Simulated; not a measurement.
# Angle-resolved view of monolayer CrClO, part 4 of 5

How far below the vacuum do the levels of monolayer CrClO lie, and where along the normal do they sit?

DFT, LDA+U, plane-wave PAW, default files, scalar-relativistic (the session's first sound run).

So far, ionisation potential, upper face (eV): step 3 (relaxation) 6.77.

## 4. Layer-resolved bands, DOS and potential (continued)

Maxima picked by a test of local sharpness, so broad peaks and shoulders can be missing; peaks within 0.45 eV of a curve's cut are left out. Valence peaks, by row:

| photon energy (eV) | binding energy (eV) | height (% of the maximum within 13 eV) | main shell | its share (%) |
| --- | --- | --- | --- | --- |
| 21.2 | 4.704 | 58.17 | O 2p | 45.33 |
| 21.2 | 4.054 | 63.02 | Cl 3p | 46.41 |
| 21.2 | 2.804 | 100 | Cl 3p | 63.13 |
| 21.2 | 1.904 | 86.32 | Cl 3p | 66.72 |
| 21.2 | 0.9037 | 54.12 | Cl 3p | 52.57 |
| 40.8 | 17.9 | 12.89 | O 2s | 71.44 |
| 40.8 | 14.45 | 13.14 | Cl 3s | 77.3 |
| 40.8 | 4.854 | 86.44 | O 2p | 63.72 |
| 40.8 | 4.004 | 84.4 | O 2p | 59.49 |
| 40.8 | 2.854 | 100 | O 2p | 49.05 |
| 40.8 | 1.804 | 84.84 | Cr 3d | 56.89 |
| 40.8 | 0.9037 | 71.76 | Cr 3d | 59.29 |
| 60 | 17.9 | 15.94 | O 2s | 76.67 |
| 60 | 14.45 | 17.68 | Cl 3s | 82.39 |
| 60 | 4.804 | 76.9 | O 2p | 53.7 |
| 60 | 4.004 | 77.47 | O 2p | 48.72 |
| 60 | 2.854 | 100 | Cr 3d | 40.68 |
| 60 | 1.804 | 88.11 | Cr 3d | 53.55 |
| 60 | 0.9037 | 70.54 | Cr 3d | 58.96 |
| 1487 | 17.95 | 75.44 | O 2s | 90.56 |
| 1487 | 14.45 | 139 | Cl 3s | 95.25 |
| 1487 | 4.004 | 55.37 | Cl 3p | 61.85 |
| 1487 | 2.804 | 100 | Cl 3p | 73.88 |
| 1487 | 1.904 | 88.73 | Cl 3p | 75.98 |
| 1487 | 0.8537 | 53.09 | Cl 3p | 63.24 |
| 8048 | 17.9 | 165.2 | O 2s | 83.63 |
| 8048 | 14.45 | 558.5 | Cl 3s | 97.21 |
| 8048 | 4.754 | 44 | Cl 3p | 47.19 |
| 8048 | 4.004 | 51.86 | Cl 3p | 51.27 |
| 8048 | 2.854 | 88.31 | Cl 3p | 64.34 |
| 8048 | 1.904 | 66.82 | Cl 3p | 78.31 |
| 8048 | 0.8537 | 38.27 | Cl 3p | 68.09 |

The planar mean, electrostatic potential oscillates, so the rows of the table below give means over windows of 1 Å about each position, cut where the curve ends. Its maxima inside the range that stand out by 2 % of the span (Å: eV): 8.3: 0.495, 10.1: -8.12, 11.7: 0.495. Its minima: 7.6: -3.75, 9.5: -10.6, 10.6: -10.6, 12.5: -3.75.

From the valence-band maximum. Table of planar mean, electrostatic potential by z; means over each step:

| z (Å) | planar mean, electrostatic potential (eV) |
| --- | --- |
| 0 | 6.77 |
| 1 | 6.77 |
| 2 | 6.77 |
| 3 | 6.77 |
| 4 | 6.77 |
| 5 | 6.76 |
| 6 | 6.45 |
| 7 | 0.853 |
| 8 | -1.56 |
| 9 | -6.33 |
| 10 | -9.13 |
| 11 | -6.93 |
| 12 | -1.40 |
| 13 | 0.245 |
| 14 | 6.36 |
| 15 | 6.76 |
| 16 | 6.77 |
| 17 | 6.77 |
| 18 | 6.77 |
| 19 | 6.77 |

Shapes are the site's partial DOS without matrix elements, which overweights lines from ligand s bands. Table of intensity by emission energy less the core level's binding energy, zero at the valence-band maximum; read off at these points; 7 of 10 lines; values in % of the unpolarised maximum:

| emission energy less the core level's binding energy (eV) | Cl K-beta | Cl K-beta, E along x | Cl K-beta, E along y | Cl K-beta, E along z | Cl L2,3 | Cr L-alpha | O K |
| --- | --- | --- | --- | --- | --- | --- | --- |
| -20.0 | 0.222 | 0.215 | 0.188 | 0.262 | 1.53 | 1.31 | 0.270 |
| -19.0 | 0.276 | 0.251 | 0.226 | 0.352 | 2.31 | 3.12 | 0.461 |
| -18.0 | 0.328 | 0.299 | 0.272 | 0.412 | 3.76 | 6.14 | 0.614 |
| -17.0 | 0.358 | 0.360 | 0.289 | 0.424 | 7.11 | 3.93 | 0.457 |
| -16.0 | 0.440 | 0.475 | 0.317 | 0.528 | 18.5 | 2.19 | 0.433 |
| -15.0 | 0.654 | 0.746 | 0.375 | 0.842 | 70.9 | 3.25 | 0.590 |
| -14.0 | 0.753 | 0.848 | 0.437 | 0.974 | 77.6 | 3.62 | 0.670 |
| -13.0 | 0.683 | 0.749 | 0.506 | 0.794 | 20.1 | 1.66 | 0.691 |
| -12.0 | 0.765 | 0.838 | 0.614 | 0.844 | 7.46 | 1.26 | 0.874 |
| -11.0 | 0.955 | 1.05 | 0.772 | 1.04 | 3.82 | 1.37 | 1.21 |
| -10.0 | 1.27 | 1.42 | 1.01 | 1.39 | 2.33 | 1.84 | 1.86 |
| -9.0 | 1.83 | 2.07 | 1.41 | 2.01 | 1.58 | 3.08 | 3.38 |
| -8.0 | 3.02 | 3.42 | 2.23 | 3.41 | 1.22 | 8.24 | 9.97 |
| -7.0 | 6.01 | 6.62 | 4.10 | 7.30 | 1.32 | 26.6 | 36.2 |
| -6.0 | 13.6 | 16.8 | 7.76 | 16.4 | 1.51 | 46.0 | 75.6 |
| -5.0 | 35.5 | 57.9 | 14.0 | 34.5 | 2.03 | 63.0 | 99.9 |
| -4.2 | 53.4 | 78.3 | 26.7 | 55.1 | 2.29 | 64.4 | 92.2 |
| -4.0 | 57.8 | 76.9 | 32.2 | 64.3 | 2.48 | 66.7 | 88.7 |
| -3.0 | 95.0 | 72.4 | 79.8 | 133 | 3.44 | 88.6 | 80.6 |
| -2.8 | 99.2 | 70.3 | 91.1 | 136 | 3.21 | 90.1 | 82.2 |
| -2.6 | 99.8 | 68.6 | 103 | 128 | 2.63 | 87.4 | 77.5 |
| -2.0 | 91.5 | 66.5 | 139 | 69.2 | 1.12 | 92.3 | 54.7 |
| -1.0 | 50.5 | 41.4 | 89.5 | 20.6 | 0.505 | 88.1 | 43.5 |
| 0.0 | 15.3 | 10.3 | 28.8 | 6.80 | 0.272 | 15.6 | 7.10 |
| 1.0 | 5.01 | 3.98 | 7.60 | 3.45 | 0.219 | 3.54 | 1.92 |

Shapes are the site's partial DOS without matrix elements, which overweights lines from ligand s bands. Emission peaks, by row:

```
                line  energy (eV)  height (%)
           Cl K-beta       -2.654         100
Cl K-beta, E along x       -4.204        78.4
Cl K-beta, E along x       -3.304       73.86
Cl K-beta, E along y       -1.954       139.7
Cl K-beta, E along z       -2.854       136.7
             Cl L2,3       -14.45         100
          Cr L-alpha       -17.85       6.249
          Cr L-alpha       -4.854       63.38
          Cr L-alpha       -2.854       90.34
          Cr L-alpha       -1.704         100
                 O K       -5.004         100
                 O K       -2.854       82.58
      O K, E along x       -5.104       111.5
      O K, E along x       -2.754       84.61
      O K, E along x       -1.254       53.37
      O K, E along y       -5.904       103.7
      O K, E along y       -4.004          88
      O K, E along y       -2.954       75.83
      O K, E along z       -4.754       111.7
      O K, E along z       -2.854       89.76
      O K, E along z      -0.9537       62.05
```

Recipe: projected DOS times atomic cross section and asymmetry factor (unpolarised light, 90° from the beam), occupied states only, Fermi edge at 20 K, a Lorentzian width of 0.1 eV growing by 0.08 eV per eV of binding energy, and a resolution of 0.15 eV. Each atom is damped by exp[−depth/(λ cos θ)], θ = 60° from the normal, λ from the universal curve. Curves are cut 10 eV under the photon energy, above any shell that the free atom's threshold puts out of reach, or at the lower edge of the window: 11.2 eV at 21.2 eV, 21 eV at 40.8 eV, 21 eV at 60 eV, 21 eV at 1486.7 eV and 21 eV at 8047.8 eV. A star in tables and legends marks shells that hold the states left over by the projection (0.7 % of the filled ones), a stand-in for orbitals that the files don't project on. Matrix elements of the solid and inelastic losses aren't modelled, nor non-dipole terms, which matter above 3 keV.

How the area divides among the shells (%):

```csv
shell,21.2 eV,40.8 eV,60 eV,1486.7 eV,8047.8 eV
Cl 3s,0.0,4.0,5.8,35.4,64.6
Cl 3p,49.0,4.7,11.9,27.0,9.3
Cr 4s,0.0,0.1,0.1,1.3,3.3
Cr 3d,17.2,38.6,38.8,9.1,0.9
O 2s,0.0,4.6,6.3,23.6,21.3
O 2p,33.8,47.9,37.0,3.5,0.5
```

Cross sections used, in Mb an electron:

```csv
shell,21.2 eV,40.8 eV,60 eV,1486.7 eV,8047.8 eV
Cl 3s,-,0.19,0.20,0.0012,2.0e-5
Cl 3p,2.7,0.12,0.18,3.8e-4,1.4e-6
Cr 4s,0.055,0.041,0.030,2.0e-4,4.6e-6
Cr 3d,1.9,1.6,1.2,1.7e-4,1.7e-7
O 2s,-,0.40,0.41,9.4e-4,7.3e-6
O 2p,2.7,1.6,0.89,6.3e-5,9.4e-8
```

Regions along c: top from 11.3 to 16.5 Å, middle from 8.8 to 11.3 Å.

States with weight above 0.08 nearest the zero at X of the zone, within the window kept, -7.2 to 5.1 eV (levels that the program groups as degenerate share a row):

```csv
E (eV),"weight, total","weight, top","weight, middle",spin
-3.02,2.00,0.79,0.41,down
-3.00,2.00,0.21,1.57,up
-2.86,2.00,0.30,1.39,up
-2.85,2.00,0.20,1.60,down
-1.79,2.00,0.21,1.56,up
-1.45,2.00,0.94,0.11,down
-1.39,2.00,0.32,1.34,up
-0.62,2.00,0.62,0.75,up
1.79,2.00,0.14,1.70,up
2.50,2.00,0.29,1.40,up
```

States with weight above 0.08 nearest the zero at Y of the zone, within the window kept, -7.2 to 5.1 eV (levels that the program groups as degenerate share a row):

```csv
E (eV),"weight, total","weight, top","weight, middle",spin
-2.58,2.00,0.70,0.59,up
-2.46,2.00,0.53,0.93,up
-2.07,2.00,0.66,0.68,down
-1.79,2.00,0.51,0.97,up
-1.61,2.00,0.88,0.24,down
-0.95,2.00,0.35,1.28,up
-0.64,2.00,0.20,1.59,up
2.76,2.00,0.30,1.38,up
2.89,2.00,0.26,1.47,down
2.99,2.00,0.12,1.74,up
```

States with weight above 0.08 nearest the zero at S of the zone, within the window kept, -7.2 to 5.1 eV (levels that the program groups as degenerate share a row):

| E (eV) | weight, total | weight, top | weight, middle | spin |
| --- | --- | --- | --- | --- |
| -3.41 | 2.00 | 0.80 | 0.39 | up |
| -2.93 | 2.00 | 0.77 | 0.45 | down |
| -2.35 | 2.00 | 0.71 | 0.57 | up |
| -2.12 | 2.00 | 0.89 | 0.22 | down |
| -1.86 | 2.00 | 0.22 | 1.55 | up |
| -1.65 | 2.00 | 0.14 | 1.70 | up |
| -0.77 | 2.00 | 0.26 | 1.48 | up |
| 2.48 | 2.00 | 0.29 | 1.40 | up |
| 3.40 | 2.00 | 0.12 | 1.75 | up |
| 3.44 | 2.00 | 0.27 | 1.44 | down |

The largest force component on a free atom is 0.098 eV/Å. The relaxation held a dispersion term that this run leaves out, so the two needn't agree; the term doesn't enter the levels.

## 5. Core holes

System of this step: CrClO. The cell holds 24 atoms: 8 Cl, 8 Cr and 8 O. Cell: a = 6.263 Å, b = 7.602 Å, c = 20.067 Å, α = 90.0°, β = 90.0°, γ = 90.0°. It derives from CrClO. How the cell was made: sheets cut from a layered crystal; 1 sheet. Regions: L1, 4 atoms (4 Cl); L2, 8 atoms (4 O and 4 Cr); L3, 8 atoms (4 Cr and 4 O); rest, 4 atoms (4 Cl). Vacuum lies along c.

Core levels are what XPS measures. Each chosen atom gets a core hole in a self-consistent pass of its own, in a cell repeated 2×2×1 to part the hole from its images.

File input.yaml:

```yaml
crystal:
  lattice:
    - [6.2628160435, 0.0, 0.0]
    - [0.0, 7.601776684, 0.0]
    - [0.0, 0.0, 20.0669588384]
  atoms:
    - { symbol: Cl, position: [0.25, 0.0, 0.6251099261] }
    - { symbol: Cl, position: [0.25, 0.5, 0.6251099261] }
    - { symbol: Cl, position: [0.75, 0.0, 0.6251099261] }
    - { symbol: Cl, position: [0.75, 0.5, 0.6251099261] }
    - { symbol: Cr, position: [0.0, 0.0, 0.5416391608], spin: 3.0 }
    - { symbol: Cr, position: [0.0, 0.5, 0.5416391608], spin: 3.0 }
    - { symbol: Cr, position: [0.5, 0.0, 0.5416391608], spin: 3.0 }
    - { symbol: Cr, position: [0.5, 0.5, 0.5416391608], spin: 3.0 }
    - { symbol: O, position: [0.0, 0.25, 0.5204936931] }
    - { symbol: O, position: [0.0, 0.75, 0.5204936931] }
    - { symbol: O, position: [0.5, 0.25, 0.5204936931] }
    - { symbol: O, position: [0.5, 0.75, 0.5204936931] }
    - { symbol: O, position: [0.25, 0.0, 0.4795063069] }
    - { symbol: O, position: [0.25, 0.5, 0.4795063069] }
    - { symbol: O, position: [0.75, 0.0, 0.4795063069] }
    - { symbol: O, position: [0.75, 0.5, 0.4795063069] }
    - { symbol: Cr, position: [0.25, 0.25, 0.4583608392], spin: 3.0 }
    - { symbol: Cr, position: [0.25, 0.75, 0.4583608392], spin: 3.0 }
    - { symbol: Cr, position: [0.75, 0.25, 0.4583608392], spin: 3.0 }
    - { symbol: Cr, position: [0.75, 0.75, 0.4583608392], spin: 3.0 }
    - { symbol: Cl, position: [0.0, 0.25, 0.3748900739] }
    - { symbol: Cl, position: [0.0, 0.75, 0.3748900739] }
    - { symbol: Cl, position: [0.5, 0.25, 0.3748900739] }
    - { symbol: Cl, position: [0.5, 0.75, 0.3748900739] }
magnetization:
  spin_polarized: true
kpoints:
  mp_grid: { grid: [4, 4, 1] }
scf:
  occupations: { method: fermi_dirac, width: 0.02 }
  n_extra_bands: 8
hamiltonian:
  xc: lda
  pseudopotentials: { kind: paw }
  hubbard: [{ species: Cr, l: d, u_eff: 3.7 }]
output:
  forces: true
  write_potential: true
  volumetric_format: []
  core_levels:
    shells: { Cr: "2p", O: "1s", Cl: "2p" }
    counted_from: conduction_bottom
```

Run with:

```sh
dft run input.yaml --threads 4 --pin off --max-ram 12288MiB --backend cpu --events-out ev --progress --plain --runs-dir out
```

Numbers of over 12 decimals in the logs are rounded to 6 here.

The log of the run:

```text
Error: inconsistent input (scf.n_extra_bands): n_bands = 116 cannot host the net starting moment |Σ_I m_I| = 24.0000 μB: with N_el = 216 the majority spin channel must hold (N_el + |M|)/2 = 120.0000 electrons at no more than one per band — at least 120 bands (116 bands cap the reachable moment at 2·n_bands − N_el = 16.0000 μB); raise scf.n_extra_bands until at least 120 bands are solved (omitted, it auto-derives to 144) or lower the seeds (crystal.atoms[].spin / magnetization.per_species / magnetization.initial_magnetization)
```

Run time: 0.11 s. Hardware: 4 threads of Intel Xeon Platinum 8488C (Sapphire Rapids), shared host; peak memory 0.11 GiB.

The run ended with an error.

The program's message: “Error: inconsistent input (scf.n_extra_bands): n_bands = 116 cannot host the net starting moment |Σ_I m_I| = 24.0000 μB: with N_el = 216 the majority spin channel must hold (N_el + |M|)/2 = 120.0000 e …”

## 6. With PBEsol

This step: DFT, PBEsol+U, plane-wave PAW, default files, scalar-relativistic.

System of this step: CrClO. The cell holds 6 atoms: 2 Cl, 2 Cr and 2 O. Its edges and angles: a = 3.131 Å, b = 3.801 Å, c = 20.067 Å, α = 90.0°, β = 90.0°, γ = 90.0°. It derives from CrClO. How the cell was made: sheets cut from a layered crystal; 1 sheet. Regions: L1, 1 atom (1 Cl); L2, 2 atoms (1 O and 1 Cr); L3, 2 atoms (1 Cr and 1 O); rest, 1 atom (1 Cl). Vacuum lies along c.

The run is repeated with PBEsol on the same cell, to see how much the levels hang on the functional.

File input.yaml:

```yaml
crystal:
  lattice:
    - [3.1314080217, 0.0, 0.0]
    - [0.0, 3.800888342, 0.0]
    - [0.0, 0.0, 20.0669588384]
  atoms:
    - { symbol: Cl, position: [0.5, 0.0, 0.6251099261] }
    - { symbol: Cr, position: [0.0, 0.0, 0.5416391608], spin: 3.0 }
    - { symbol: O, position: [0.0, 0.5, 0.5204936931] }
    - { symbol: O, position: [0.5, 0.0, 0.4795063069] }
    - { symbol: Cr, position: [0.5, 0.5, 0.4583608392], spin: 3.0 }
    - { symbol: Cl, position: [0.0, 0.5, 0.3748900739] }
magnetization:
  spin_polarized: true
kpoints:
  mp_grid: { grid: [8, 8, 1] }
scf:
  occupations: { method: fermi_dirac, width: 0.02 }
  n_extra_bands: 8
hamiltonian:
  xc: pbesol
  pseudopotentials: { kind: paw }
  hubbard: [{ species: Cr, l: d, u_eff: 3.7 }]
output:
  forces: true
  write_potential: true
  volumetric_format: []
  eigenstates:
    kpoints:
      - [0.5, 0.0, 0.0]
      - [0.46428571, 0.0, 0.0]
      - [0.42857143, 0.0, 0.0]
      - [0.39285714, 0.0, 0.0]
      - [0.35714286, 0.0, 0.0]
      - [0.32142857, 0.0, 0.0]
      # [... 40 more points ...]
      - [0.5, 0.1, 0.0]
      - [0.5, 0.05, 0.0]
    e_range: [-8.0, 6.0]
    unfold:
      supercell_matrix: [[1, 0, 0], [0, 1, 0], [0, 0, 1]]
      layers:
        axis: 3
        edges: [0.175557, 0.437935, 0.562065, 0.563045, 0.824442]
```

The log of the run:

```text
[...]
Crystal: 6 atoms, lattice volume = 238.840 Å³
Basis set: ecut = 420 eV, 4661 PW (Γ), exchange–correlation on 48×54×270 points (8 copies of the dense FFT grid, shifted against one another)
Bands: 35, of which v1, the nominal top of the filled ones, is band 27 counted from 1 (26 counted from 0)
Symmetry: 8 space group operations
[...]
k-points: 25 of 64
[...]
Starting moments: Σ|m| = 6 μB on 2 of 6 sites
[...]
SCF iter   1: F=—  HF=-9946.343880 eV  |F-HF|=—  |Δ(HF+E_count)|=         —  Δρ=6.50e-2 (↑6.50e-2 ↓4.88e-2)  dr2=2.89e1  dr2_m=8.52e-1  M=6.000 μB ∫|m|=6.296 μB  β_m=0.30  ethr=3.10e-3  ⟨swp⟩=10.3  Hψ=8972  notcnv=0
[...]
SCF iter  14: F=-9941.661317 eV  HF=-9941.661317 eV  |F-HF|=9.12e-9  |Δ(HF+E_count)|=   1.84e-9  Δρ=1.10e-6 (↑1.10e-6 ↓6.04e-7)  dr2=9.61e-9  dr2_m=1.72e-10  M=6.000 μB ∫|m|=6.460 μB  ethr=1.16e-12  ⟨swp⟩=6.6  Hψ=10638  notcnv=0
SCF 1 converged in 14 iterations: F = -9941.661317 eV  dr2 = 9.61e-9
[...]
SCF converged after 14 iterations
[...]
Magnetization: 6.0000 μB (30.0000 up, 24.0000 down)
Absolute magnetization: 6.4581 μB (∫|ρ↑−ρ↓|, with the PAW one-centre terms)
[...]
Per-site moments (μB) at R_I (Å): [(-0.025603, 0.945792), (2.444752, 0.803236), (-0.047246, 0.803236), (-0.047246, 0.803236), (2.444752, 0.803236), (-0.025603, 0.945792)]
Free energy (F): -9941.661317 eV
[...]
Internal energy: -9941.661317 eV  (E = F + TS)
E sigma→0 (E₀):  -9941.661317 eV
Fermi energy:    -0.576970 eV
[...]
--- Forces (eV/Å), atoms counted from 1 ---
  atom   1  Cl     0.00000000     0.00000000     0.42680462
  atom   2  Cr     0.00000000     0.00000000     0.19513168
  atom   3  O      0.00000000     0.00000000     0.16780406
  atom   4  O      0.00000000    -0.00000000    -0.16780406
  atom   5  Cr     0.00000000    -0.00000000    -0.19513168
  atom   6  Cl     0.00000000    -0.00000000    -0.42680462
  max |Σ_I F_I| component: 0.00e0 eV/Å
--- Band table (eV; the first three rows and the last of 50) ---
  k-point 0 ↑: bands = [... 23 lower, -3.8201, -3.7154, -3.4692, -2.7464, -2.7125, -1.9343, -1.4578, 0.5007, ... 4 higher]
  k-point 1 ↑: bands = [... 23 lower, -3.8611, -3.6267, -3.3063, -2.6691, -2.5990, -2.2318, -1.7404, 0.7111, ... 4 higher]
  k-point 2 ↑: bands = [... 23 lower, -3.8748, -3.4122, -2.9647, -2.5382, -2.4913, -2.4769, -2.1602, 1.0638, ... 4 higher]
  k-point 24 ↓: bands = [... 23 lower, -3.5211, 2.2744, 2.2744, 2.6458, 2.6458, 3.0600, 3.0600, 3.2004, ... 4 higher]
Occupation matrices written to <dir>
```

It took 16 s on 4 threads; peak memory 1 GiB.

This step gave:

- free energy: -9941.6613 eV
- Fermi energy: -0.5770 eV
- absolute magnetization: 6.458 μB
- site moments: -0.02560, 2.445, -0.04725, -0.04725, 2.445, -0.02560 μB
- gap on the k-mesh: 1.779 eV
- ionisation potential, upper face: 6.638 eV
- upper vacuum level less the lowest empty level (Kohn–Sham affinity): 4.880 eV
- ionisation potential, lower face: 6.638 eV
- gap on the path: 1.758 eV

A(k,E), total, spin up over k along the path and E. Zero: valence-band maximum.

Ten even steps from '0' (0.0 eV⁻¹) to '9' (7.5 eV⁻¹), each cell a mean:
```
000000000000000000000000000000
000000000000000000000000000000
000000000000000000243443200000
000000000012235543200001243000
442223456555664453101245434544
343444322221000001343200001443
112221000000000000000000000000
000000000000000000000000000000
000000000000000000000000000000
000012222210000000000000000000
444443222222234455442344311343
234543344456764444545521134112
664232101123334443444348865675
001333468754445410000376668410
876556996897543477545300001678
443224324333000002444434468544
023254443333443344430000130000
000632100012200000048646300000
345443221111242234321478865433
243111222232236510024200024443
743210000012331045420000000037
001233433210003444420000000310
```
Columns: k along the path (Å⁻¹) from 0 to 3.66 (not evenly spaced); rows upwards: E (eV) from -6.82 to 5.11.

Peaks of A(k,E) at the labelled points: for each region the eleven nearest the zero at most, each over 6 % of that point's highest, and the highest may be left out; weight and spread sum the levels within three half widths or 0.3 eV, so near peaks share levels. Peaks of the spectral function, the first 40 of 132 rows:

```csv
point,weight on,E (eV),A (1/eV),weight near the peak,rms spread of levels (eV)
X,total,-4.16,13.07,2,0
X,total,-3.44,13.32,2,0
X,total,-2.92,30.4,8,0.076
X,total,-2.78,16.83,8,0.076
X,total,-1.84,12.81,2,0
X,total,-1.4,24.14,4,0.013
X,total,-0.6,12.54,2,0
X,total,1.96,12.8,2,0
X,total,2.68,12.75,2,0
X,total,3.52,12.98,2,0
X,total,3.9,13.45,2,0
X,top,-3.44,4.502,0.689,0
X,top,-2.98,6.187,1.446,0.068
X,top,-1.84,1.51,0.223,0
X,top,-1.4,7.78,1.276,0.011
X,top,-0.6,3.923,0.628,0
X,top,1.96,0.9,0.139,0
X,top,2.68,1.826,0.288,0
X,top,3.52,1.109,0.171,0
X,top,3.9,0.518,0.069,0
X,top,4.24,1.67,0.462,0.064
X,top,4.36,1.736,0.462,0.064
X,middle,-4.16,12.55,1.949,0
X,middle,-3.44,4.236,0.609,0
X,middle,-2.9,20.98,5.07,0.07
X,middle,-2.78,13.12,5.07,0.07
X,middle,-1.84,9.685,1.537,0
X,middle,-1.38,9.077,1.428,0.007
X,middle,-0.6,4.67,0.741,0
X,middle,1.96,10.9,1.706,0
X,middle,2.68,8.981,1.406,0
X,middle,3.52,10.65,1.641,0
X,middle,3.9,12.33,1.85,0
Γ,total,-2.68,8.224,3,0.118
Γ,total,-2.36,18,5,0.068
Γ,total,-1.96,11.85,6,0.176
Γ,total,-1.88,10.69,4,0.097
Γ,total,-1.76,8.564,4,0.097
Γ,total,-1.28,17.9,3,0.015
Γ,total,-0.48,6.588,1,0
```

From the valence-band maximum. Table of planar mean, electrostatic potential by z:

```csv
z (Å),"planar mean, electrostatic potential (eV)"
0.0,6.64
0.5,6.64
1.0,6.64
1.5,6.64
2.0,6.64
2.5,6.64
3.0,6.64
3.5,6.64
4.0,6.64
4.5,6.64
5.0,6.63
5.5,6.61
6.0,6.44
6.5,5.51
7.0,0.664
7.5,-3.65
8.0,-1.43
8.5,-0.883
9.0,-6.63
9.5,-10.6
10.0,-8.23
10.5,-10.4
11.0,-7.49
11.5,-1.63
12.0,-0.885
12.5,-3.76
13.0,-0.215
13.5,5.21
14.0,6.39
14.5,6.59
15.0,6.63
15.5,6.64
16.0,6.64
16.5,6.64
17.0,6.64
17.5,6.64
18.0,6.64
18.5,6.64
19.0,6.64
19.5,6.64
```

Levels are drawn here with a half width of 0.05 eV, so heights of A(k,E) don't compare between steps with other widths.

Side by side:

```csv
quantity,this run,base run,difference
"ionisation potential, upper face (eV)",6.6379,6.7718,-0.134
upper vacuum level less the lowest empty level (Kohn–Sham affinity) (eV),4.8799,5.1838,-0.304
gap on the path (eV),1.758,1.588,0.170
gap on the k-mesh (eV),1.7790,1.6106,0.168
```

One result that differs is the gap on the path, 1.76 eV against 1.59 eV.

The cell carries a net spin moment of 6.00 μB and an absolute one of 6.46 μB.

(Continued in part 5 of 5.)

[Logs are printed without paths, hosts, clocks, repeated set-up lines and the standing remarks that a program may print on its own settings, such as how far it seeks lower states.]

[Hosts, paths, dates, database ids (printed as entryN), source tags and the programs' standing remarks are cut or masked in the printed files.]

[Maps of the electrostatic potential energy from the program leave out the sawtooth potential of an applied field or a dipole correction, so their vacuum need not be flat; work functions include it.]
